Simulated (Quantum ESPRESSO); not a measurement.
# Collinear magnetic orders of MnNi3 with Quantum ESPRESSO, part 2 of 3

Does MnNi3 prefer parallel or opposed moments, or none?

Quantum ESPRESSO 7.5; PBE; plane waves with GBRV 1.5 PBE potentials, no spin-orbit coupling.

So far, absolute magnetization (μB): step 2 (start 1: ferro ++++) 5.51.

## 3. Run 2 (antiferro q=(0,0,1/2) +−+−−++−)

The cell is doubled to 8 atoms to hold this order. The wavevector q is in fractions of the reciprocal vectors of the crystal's primitive cell, as the cells of these inputs are built from it; moments change sign between cells as cos(2π q·R).

File pw.in:

```
&CONTROL
  calculation = 'scf'
  prefix = 'pwscf'
  outdir = './tmp'
  pseudo_dir = './pseudo'
  disk_io = 'nowf'
/
&SYSTEM
  ibrav = 0
  celldm(1) = 8
  nat = 8
  ntyp = 4
  ecutwfc = 40
  ecutrho = 280
  nbnd = 84
  occupations = 'smearing'
  smearing = 'fd'
  degauss = 0.00367493
  nspin = 2
  starting_magnetization(1) = 0.2333
  starting_magnetization(2) = -0.2333
  starting_magnetization(3) = 0.0556
  starting_magnetization(4) = -0.0556
/
&ELECTRONS
  conv_thr = 1.6d-08
  electron_maxstep = 150
  mixing_beta = 0.3
/
ATOMIC_SPECIES
Mn1    54.9380 mn_pbe_v1.5.uspp.F.UPF
Mn2    54.9380 mn_pbe_v1.5.uspp.F.UPF
Ni1    58.6934 ni_pbe_v1.4.uspp.F.UPF
Ni2    58.6934 ni_pbe_v1.4.uspp.F.UPF
CELL_PARAMETERS alat
   0.8487232457225    0.0000000000000    0.0000000000000
   0.0000000000000    0.8487232457225    0.0000000000000
   0.0000000000000    0.0000000000000    1.6974464914451
ATOMIC_POSITIONS crystal
Mn1     0.0000000000    0.0000000000    0.0000000000
Mn2     0.0000000000    0.0000000000    0.5000000000
Ni1     0.0000000000    0.5000000000    0.2500000000
Ni2     0.0000000000    0.5000000000    0.7500000000
Ni2     0.5000000000    0.0000000000    0.2500000000
Ni1     0.5000000000    0.0000000000    0.7500000000
Ni1     0.5000000000    0.5000000000    0.0000000000
Ni2     0.5000000000    0.5000000000    0.5000000000
K_POINTS automatic
8 8 4 0 0 0
```

The run is started by

```bash
$ OMP_NUM_THREADS=1 mpirun -n 4 pw.x -nk 4 -in pw.in > pw.out
```

Log:

```text
[banner, memory and clock lines left out]
Program PWSCF v.7.5 starts

     Message from routine setup:
     using ibrav=0 with symmetry is DISCOURAGED, use correct ibrav instead

     bravais-lattice index     =            0
     lattice parameter (alat)  =       8.0000  a.u.
     unit-cell volume          =     626.0345 (a.u.)^3
     number of atoms/cell      =            8
     number of atomic types    =            4
     number of electrons       =       138.00
     number of Kohn-Sham states=           84
     kinetic-energy cutoff     =      40.0000  Ry
     charge density cutoff     =     280.0000  Ry
     scf convergence threshold =      1.6E-08
     mixing beta               =       0.3000
     number of iterations used =            8  plain     mixing
     Exchange-correlation=  SLA  PW   PBX  PBC
                           (   1   4   3   4   0   0   0)

     celldm(1)=   8.000000  celldm(2)=   0.000000  celldm(3)=   0.000000
     celldm(4)=   0.000000  celldm(5)=   0.000000  celldm(6)=   0.000000

     crystal axes: (cart. coord. in units of alat)
               a(1) = (   0.848723   0.000000   0.000000 )
               a(2) = (   0.000000   0.848723   0.000000 )
               a(3) = (   0.000000   0.000000   1.697446 )

     reciprocal axes: (cart. coord. in units 2 pi/alat)
               b(1) = (  1.178240  0.000000  0.000000 )
               b(2) = (  0.000000  1.178240  0.000000 )
               b(3) = (  0.000000  0.000000  0.589120 )

     PseudoPot. # 1 for Mn read from file:
     mn_pbe_v1.5.uspp.F.UPF
     Pseudo is Ultrasoft + core correction, Zval = 15.0

     PseudoPot. # 2 for Mn read from file:
     mn_pbe_v1.5.uspp.F.UPF
     Pseudo is Ultrasoft + core correction, Zval = 15.0

     PseudoPot. # 3 for Ni read from file:
     ni_pbe_v1.4.uspp.F.UPF
     Pseudo is Ultrasoft + core correction, Zval = 18.0

     PseudoPot. # 4 for Ni read from file:
     ni_pbe_v1.4.uspp.F.UPF
     Pseudo is Ultrasoft + core correction, Zval = 18.0

     atomic species   valence    mass     pseudopotential
     Mn1              15.00    54.93800     Mn( 1.00)
     Mn2              15.00    54.93800     Mn( 1.00)
     Ni1              18.00    58.69340     Ni( 1.00)
     Ni2              18.00    58.69340     Ni( 1.00)

     Starting magnetic structure
     atomic species   magnetization
     Mn1             0.233
     Mn2            -0.233
     Ni1             0.056
     Ni2            -0.056

      8 Sym. Ops. (no inversion) found

   Cartesian axes

     site n.     atom                  positions (alat units)
         1        Mn1    tau(   1) = (   0.0000000   0.0000000   0.0000000  )
         2        Mn2    tau(   2) = (   0.0000000   0.0000000   0.8487232  )
         3        Ni1    tau(   3) = (   0.0000000   0.4243616   0.4243616  )
         4        Ni2    tau(   4) = (   0.0000000   0.4243616   1.2730849  )
         5        Ni2    tau(   5) = (   0.4243616   0.0000000   0.4243616  )
         6        Ni1    tau(   6) = (   0.4243616   0.0000000   1.2730849  )
         7        Ni1    tau(   7) = (   0.4243616   0.4243616   0.0000000  )
         8        Ni2    tau(   8) = (   0.4243616   0.4243616   0.8487232  )

     number of k points=    45  Fermi-Dirac smearing, width (Ry)=  0.0037
                       cart. coord. in units 2pi/alat
        k(    1) = (   0.0000000   0.0000000   0.0000000), wk =   0.0039062
        k(    2) = (   0.0000000   0.0000000   0.1472800), wk =   0.0078125
        k(    3) = (   0.0000000   0.0000000  -0.2945601), wk =   0.0039062
        k(    4) = (   0.0000000   0.1472800   0.0000000), wk =   0.0156250
        k(    5) = (   0.0000000   0.1472800   0.1472800), wk =   0.0312500
        [... 40 further k-points ...]

     Dense  grid:    49609 G-vectors     FFT dimensions: (  40,  40,  75)

     Smooth grid:    21455 G-vectors     FFT dimensions: (  27,  27,  60)

     Check: negative core charge=   -0.000039
     Generating pointlists ...
     new r_m :   0.2476 (alat units)  1.9805 (a.u.) for type    1
     new r_m :   0.2476 (alat units)  1.9805 (a.u.) for type    2
     new r_m :   0.2476 (alat units)  1.9805 (a.u.) for type    3
     new r_m :   0.2476 (alat units)  1.9805 (a.u.) for type    4

     Initial potential from superposition of free atoms

     starting charge     124.9998, renormalised to     138.0000
     Starting wfcs are  104 randomized atomic wfcs

     Self-consistent Calculation

     iteration #  1     ecut=    40.00 Ry     beta= 0.30
     Davidson diagonalization with overlap
     ethr =  1.00E-02,  avg # of iterations =  3.0

     total energy              =   -2434.52461237 Ry
     estimated scf accuracy    <     193.99146933 Ry

     total magnetization       =     0.00 Bohr mag/cell
     absolute magnetization    =     4.50 Bohr mag/cell

     iteration #  2     ecut=    40.00 Ry     beta= 0.30
     Davidson diagonalization with overlap
     ethr =  1.00E-02,  avg # of iterations =  3.1

     total energy              =   -2474.73053496 Ry
     estimated scf accuracy    <      85.59198701 Ry

     total magnetization       =     0.00 Bohr mag/cell
     absolute magnetization    =     0.49 Bohr mag/cell

     [... further iterations left out ...]

     iteration # 38     ecut=    40.00 Ry     beta= 0.30
     Davidson diagonalization with overlap
     ethr =  3.72E-11,  avg # of iterations =  2.0

     negative rho (up, down):  0.000E+00 1.005E-04

     total energy              =   -2482.11845270 Ry
     estimated scf accuracy    <       0.00000002 Ry

     total magnetization       =    -0.00 Bohr mag/cell
     absolute magnetization    =     7.73 Bohr mag/cell

     iteration # 39     ecut=    40.00 Ry     beta= 0.30
     Davidson diagonalization with overlap
     ethr =  1.56E-11,  avg # of iterations =  1.0

     negative rho (up, down):  0.000E+00 1.006E-04

     Magnetic moment per site  (integrated on atomic sphere of radius R)
     atom   1 (R=0.248)  charge= 13.3320  magn=  3.2486
     atom   2 (R=0.248)  charge= 13.3329  magn= -3.2488
     atom   3 (R=0.248)  charge= 16.8179  magn= -0.0000
     atom   4 (R=0.248)  charge= 16.8179  magn= -0.0000
     atom   5 (R=0.248)  charge= 16.8179  magn= -0.0000
     atom   6 (R=0.248)  charge= 16.8179  magn= -0.0000
     atom   7 (R=0.248)  charge= 16.8131  magn=  0.2000
     atom   8 (R=0.248)  charge= 16.8140  magn= -0.2000

     End of self-consistent calculation

     [... lines left out ...]
     the Fermi energy is    17.0040 ev

!    total energy              =   -2482.11845271 Ry
     estimated scf accuracy    <          7.8E-09 Ry
     smearing contrib. (-TS)   =      -0.00858407 Ry
     internal energy E=F+TS    =   -2482.10986863 Ry

     The total energy is F=E-TS. E is the sum of the following terms:
     one-electron contribution =   -1373.49568395 Ry
     hartree contribution      =     769.88805257 Ry
     xc contribution           =    -266.56576416 Ry
     ewald contribution        =   -1611.93647310 Ry

     total magnetization       =    -0.00 Bohr mag/cell
     absolute magnetization    =     7.73 Bohr mag/cell

     convergence has been achieved in  39 iterations
```

Elapsed: 4.6 min, on 4 MPI ranks of Intel Xeon Platinum 8488C (Sapphire Rapids), shared host; peak memory 0.84 GiB.

Spin moment in the atom's sphere by atom:

```csv
atom,spin moment in the atom's sphere (μB)
Mn1,3.25
Mn2,-3.25
Ni3,0.00
Ni4,0.00
Ni5,0.00
Ni6,0.00
Ni7,0.20
Ni8,-0.20
```

Read from the output:

| Quantity | Value |
| --- | --- |
| smearing term TS | 0.1168 eV |
| magnetization | 0 μB |
| absolute magnetization | 7.734 μB |
| final state | antiferromagnetic |

The typed signs were not kept.

Spin density in the ac plane at fractional y = 0.000, with atoms of Mn and Ni within 0.2 Å of it.

Ten even steps from '0' (-5.0 e/Å³) to '9' (5.0 e/Å³), each cell a mean:
```
98655544455568
66555544455556
55555444445555
55554444444555
55544455544455
44444555544444
44455444455444
44445544555444
44445555554444
44444455544444
23444445444442
01344444444420
01344444444431
33444455444443
44444555544444
44445555555444
44455544455444
44445444445444
54444555544444
55544445444455
55554444444555
55555444445555
76555544455557
98655544455579
```
Columns run along a (3.6 Å), rows up along c (7.2 Å). Atoms in or near the plane, at fractional coordinates: Mn at (0.00, 0.00), Mn at (0.00, 0.50), Ni at (0.50, 0.25), Ni at (0.50, 0.75).

Valence density in the ac plane at fractional y = 0.000, with atoms of Mn and Ni within 0.2 Å of it. It is the smooth field of the valence electrons, not physical close to the nuclei.

Ten even steps from '0' (0 e/Å³) to '9' (38 e/Å³), each cell a mean:
```
43100000000014
21000000000001
00000000000000
00000000000000
00000134200000
00000289610000
00000279510000
00000012100000
00000000000000
00000000000000
32000000000002
34100000000024
43100000000014
21000000000001
00000000000000
00000000000000
00000134200000
00000289610000
00000279510000
00000012100000
00000000000000
00000000000000
32000000000002
34100000000024
```
Columns run along a (3.6 Å), rows up along c (7.2 Å). Atoms in or near the plane, at fractional coordinates: Mn at (0.00, 0.00), Mn at (0.00, 0.50), Ni at (0.50, 0.25), Ni at (0.50, 0.75).

## 4. Run 3, typed as antiferro q=(0,0,1/2) +−+−+−+−

The cell is doubled to 8 atoms to hold this order.

Edit pw.in of step 3 so:

```diff
@@ -43,4 +43,4 @@
 Ni2     0.0000000000    0.5000000000    0.7500000000
-Ni2     0.5000000000    0.0000000000    0.2500000000
-Ni1     0.5000000000    0.0000000000    0.7500000000
+Ni1     0.5000000000    0.0000000000    0.2500000000
+Ni2     0.5000000000    0.0000000000    0.7500000000
 Ni1     0.5000000000    0.5000000000    0.0000000000
```

Log:

```text
     [... lines left out ...]
Program PWSCF v.7.5 starts
     [... lines left out ...]
     number of atoms/cell      =            8
     [... lines left out ...]
     number of electrons       =       138.00
     number of Kohn-Sham states=           84
     kinetic-energy cutoff     =      40.0000  Ry
     charge density cutoff     =     280.0000  Ry
     scf convergence threshold =      1.6E-08
     [... lines left out ...]
      8 Sym. Ops. (no inversion) found
     [... lines left out ...]
     number of k points=    45  Fermi-Dirac smearing, width (Ry)=  0.0037
     [... lines left out ...]
     iteration # 46     ecut=    40.00 Ry     beta= 0.30
     [... lines left out ...]
     Magnetic moment per site  (integrated on atomic sphere of radius R)
     atom   1 (R=0.248)  charge= 13.3320  magn=  3.2486
     atom   2 (R=0.248)  charge= 13.3329  magn= -3.2488
     atom   3 (R=0.248)  charge= 16.8179  magn= -0.0001
     atom   4 (R=0.248)  charge= 16.8179  magn= -0.0005
     atom   5 (R=0.248)  charge= 16.8179  magn= -0.0001
     atom   6 (R=0.248)  charge= 16.8179  magn= -0.0005
     atom   7 (R=0.248)  charge= 16.8132  magn=  0.1989
     atom   8 (R=0.248)  charge= 16.8140  magn= -0.1993
     [... lines left out ...]
     the Fermi energy is    17.0040 ev
!    total energy              =   -2482.11845271 Ry
     estimated scf accuracy    <       0.00000001 Ry
     smearing contrib. (-TS)   =      -0.00858399 Ry
     [... lines left out ...]
     total magnetization       =    -0.00 Bohr mag/cell
     absolute magnetization    =     7.73 Bohr mag/cell
     convergence has been achieved in  46 iterations
```

Elapsed: 5.5 min, on 4 MPI ranks; peak memory 0.84 GiB.

Spin moment in the atom's sphere by atom:

```csv
atom,spin moment in the atom's sphere (μB)
Mn1,3.25
Mn2,-3.25
Ni3,0.00
Ni4,0.00
Ni5,0.00
Ni6,0.00
Ni7,0.20
Ni8,-0.20
```

This step gave:

- smearing term TS: 0.1168 eV
- magnetization: 0 μB
- absolute magnetization: 7.732 μB
- final state: antiferromagnetic

The typed signs were not kept.

## 5. Run 4 (antiferro q=(1/2,1/2,1/2) +−+−+−+−)

The cell is doubled to 8 atoms to hold this order.

File pw.in:

```
&CONTROL
  calculation = 'scf'
  prefix = 'pwscf'
  outdir = './tmp'
  pseudo_dir = './pseudo'
  disk_io = 'nowf'
/
&SYSTEM
  ibrav = 0
  celldm(1) = 8
  nat = 8
  ntyp = 4
  ecutwfc = 40
  ecutrho = 280
  nbnd = 84
  occupations = 'smearing'
  smearing = 'fd'
  degauss = 0.00367493
  nspin = 2
  starting_magnetization(1) = 0.2333
  starting_magnetization(2) = -0.2333
  starting_magnetization(3) = 0.0556
  starting_magnetization(4) = -0.0556
/
&ELECTRONS
  conv_thr = 1.6d-08
  electron_maxstep = 150
  mixing_beta = 0.3
/
ATOMIC_SPECIES
Mn1    54.9380 mn_pbe_v1.5.uspp.F.UPF
Mn2    54.9380 mn_pbe_v1.5.uspp.F.UPF
Ni1    58.6934 ni_pbe_v1.4.uspp.F.UPF
Ni2    58.6934 ni_pbe_v1.4.uspp.F.UPF
CELL_PARAMETERS alat
   1.6974464914451    0.0000000000000    0.0000000000000
   0.8487232457225    0.8487232457225    0.0000000000000
   0.8487232457225    0.0000000000000    0.8487232457225
ATOMIC_POSITIONS crystal
Mn1     0.0000000000    0.0000000000    0.0000000000
Mn2     0.5000000000    0.0000000000    0.0000000000
Ni1     0.5000000000    0.5000000000    0.5000000000
Ni2     0.0000000000    0.5000000000    0.5000000000
Ni1     0.0000000000    0.0000000000    0.5000000000
Ni2     0.5000000000    0.0000000000    0.5000000000
Ni1     0.0000000000    0.5000000000    0.0000000000
Ni2     0.5000000000    0.5000000000    0.0000000000
K_POINTS automatic
4 8 8 0 0 0
```

Log:

```text
     [... lines left out ...]
Program PWSCF v.7.5 starts
     [... lines left out ...]
     number of atoms/cell      =            8
     [... lines left out ...]
     number of electrons       =       138.00
     number of Kohn-Sham states=           84
     kinetic-energy cutoff     =      40.0000  Ry
     charge density cutoff     =     280.0000  Ry
     scf convergence threshold =      1.6E-08
     [... lines left out ...]
     12 Sym. Ops., with inversion, found
     [... lines left out ...]
     number of k points=    35  Fermi-Dirac smearing, width (Ry)=  0.0037
     [... lines left out ...]
     iteration # 27     ecut=    40.00 Ry     beta= 0.30
     [... lines left out ...]
     Magnetic moment per site  (integrated on atomic sphere of radius R)
     atom   1 (R=0.248)  charge= 13.3209  magn=  3.1950
     atom   2 (R=0.248)  charge= 13.3211  magn= -3.1949
     atom   3 (R=0.248)  charge= 16.8196  magn=  0.0012
     atom   4 (R=0.248)  charge= 16.8194  magn=  0.0012
     atom   5 (R=0.248)  charge= 16.8194  magn=  0.0012
     atom   6 (R=0.248)  charge= 16.8196  magn=  0.0012
     atom   7 (R=0.248)  charge= 16.8194  magn=  0.0012
     atom   8 (R=0.248)  charge= 16.8196  magn=  0.0012
     [... lines left out ...]
     the Fermi energy is    17.0668 ev
!    total energy              =   -2482.11038238 Ry
     estimated scf accuracy    <       0.00000001 Ry
     smearing contrib. (-TS)   =      -0.00827473 Ry
     [... lines left out ...]
     total magnetization       =     0.01 Bohr mag/cell
     absolute magnetization    =     7.33 Bohr mag/cell
     convergence has been achieved in  27 iterations
```

Elapsed: 3.4 min, on 4 MPI ranks; peak memory 0.82 GiB; 14 min of CPU time.

Numbers from this step:

```
smearing term TS       : 0.1126 eV
magnetization          : 0.007 μB
absolute magnetization : 7.329 μB
final state            : antiferromagnetic
largest moment         : 3.195 μB
```

The typed signs were not kept.

## 6. Start 5: antiferro q=(0,1/2,1/2) +−+−+−+−

The cell is doubled to 8 atoms to hold this order.

File pw.in:

```
&CONTROL
  calculation = 'scf'
  prefix = 'pwscf'
  outdir = './tmp'
  pseudo_dir = './pseudo'
  disk_io = 'nowf'
/
&SYSTEM
  ibrav = 0
  celldm(1) = 8
  nat = 8
  ntyp = 4
  ecutwfc = 40
  ecutrho = 280
  nbnd = 84
  occupations = 'smearing'
  smearing = 'fd'
  degauss = 0.00367493
  nspin = 2
  starting_magnetization(1) = 0.2333
  starting_magnetization(2) = -0.2333
  starting_magnetization(3) = 0.0556
  starting_magnetization(4) = -0.0556
/
&ELECTRONS
  conv_thr = 1.6d-08
  electron_maxstep = 150
  mixing_beta = 0.3
/
ATOMIC_SPECIES
Mn1    54.9380 mn_pbe_v1.5.uspp.F.UPF
Mn2    54.9380 mn_pbe_v1.5.uspp.F.UPF
Ni1    58.6934 ni_pbe_v1.4.uspp.F.UPF
Ni2    58.6934 ni_pbe_v1.4.uspp.F.UPF
CELL_PARAMETERS alat
   0.8487232457225    0.0000000000000    0.0000000000000
   0.0000000000000    1.6974464914451    0.0000000000000
   0.0000000000000    0.8487232457225    0.8487232457225
ATOMIC_POSITIONS crystal
Mn1     0.0000000000    0.0000000000    0.0000000000
Mn2     0.0000000000    0.5000000000    0.0000000000
Ni1     0.0000000000    0.0000000000    0.5000000000
Ni2     0.0000000000    0.5000000000    0.5000000000
Ni1     0.5000000000    0.7500000000    0.5000000000
Ni2     0.5000000000    0.2500000000    0.5000000000
Ni1     0.5000000000    0.2500000000    0.0000000000
Ni2     0.5000000000    0.7500000000    0.0000000000
K_POINTS automatic
8 4 8 0 0 0
```

Log:

```text
     [... lines left out ...]
Program PWSCF v.7.5 starts
     [... lines left out ...]
     number of atoms/cell      =            8
     [... lines left out ...]
     number of electrons       =       138.00
     number of Kohn-Sham states=           84
     kinetic-energy cutoff     =      40.0000  Ry
     charge density cutoff     =     280.0000  Ry
     scf convergence threshold =      1.6E-08
     [... lines left out ...]
      4 Sym. Ops. (no inversion) found
     [... lines left out ...]
     number of k points=    65  Fermi-Dirac smearing, width (Ry)=  0.0037
     [... lines left out ...]
     iteration # 54     ecut=    40.00 Ry     beta= 0.30
     [... lines left out ...]
     Magnetic moment per site  (integrated on atomic sphere of radius R)
     atom   1 (R=0.248)  charge= 13.3317  magn=  3.2484
     atom   2 (R=0.248)  charge= 13.3321  magn= -3.2484
     atom   3 (R=0.248)  charge= 16.8136  magn=  0.0000
     atom   4 (R=0.248)  charge= 16.8140  magn= -0.0002
     atom   5 (R=0.248)  charge= 16.8189  magn= -0.0004
     atom   6 (R=0.248)  charge= 16.8188  magn=  0.0002
     atom   7 (R=0.248)  charge= 16.8189  magn= -0.0004
     atom   8 (R=0.248)  charge= 16.8188  magn=  0.0001
     [... lines left out ...]
     the Fermi energy is    16.9840 ev
!    total energy              =   -2482.11693431 Ry
     estimated scf accuracy    <       0.00000001 Ry
     smearing contrib. (-TS)   =      -0.00919397 Ry
     [... lines left out ...]
     total magnetization       =    -0.00 Bohr mag/cell
     absolute magnetization    =     7.41 Bohr mag/cell
     convergence has been achieved in  54 iterations
```

Wall time 10 min (4 MPI ranks); peak memory 1 GiB.

Read from the output:

```yaml
smearing_term_ts: 0.1251 eV
magnetization: 0 μB
absolute_magnetization: 7.408 μB
final_state: antiferromagnetic
largest_moment: 3.248 μB
```

The typed signs were not kept.

(Part 2 of 3 ends here.)

[Logs and program files are shortened in this print: banners, set-up blocks, solver, clock and traceback lines can be left out without a mark of their own.]

[Logs are printed without paths, hosts, clocks, repeated set-up lines and the standing remarks that a program may print on its own settings, such as how far it seeks lower states.]

[Hosts, paths, dates, database ids (printed as entryN), source tags and the programs' standing remarks are cut or masked in the printed files.]

[Where a cell is said to come from a database of computed structures, the database is the Materials Project.]
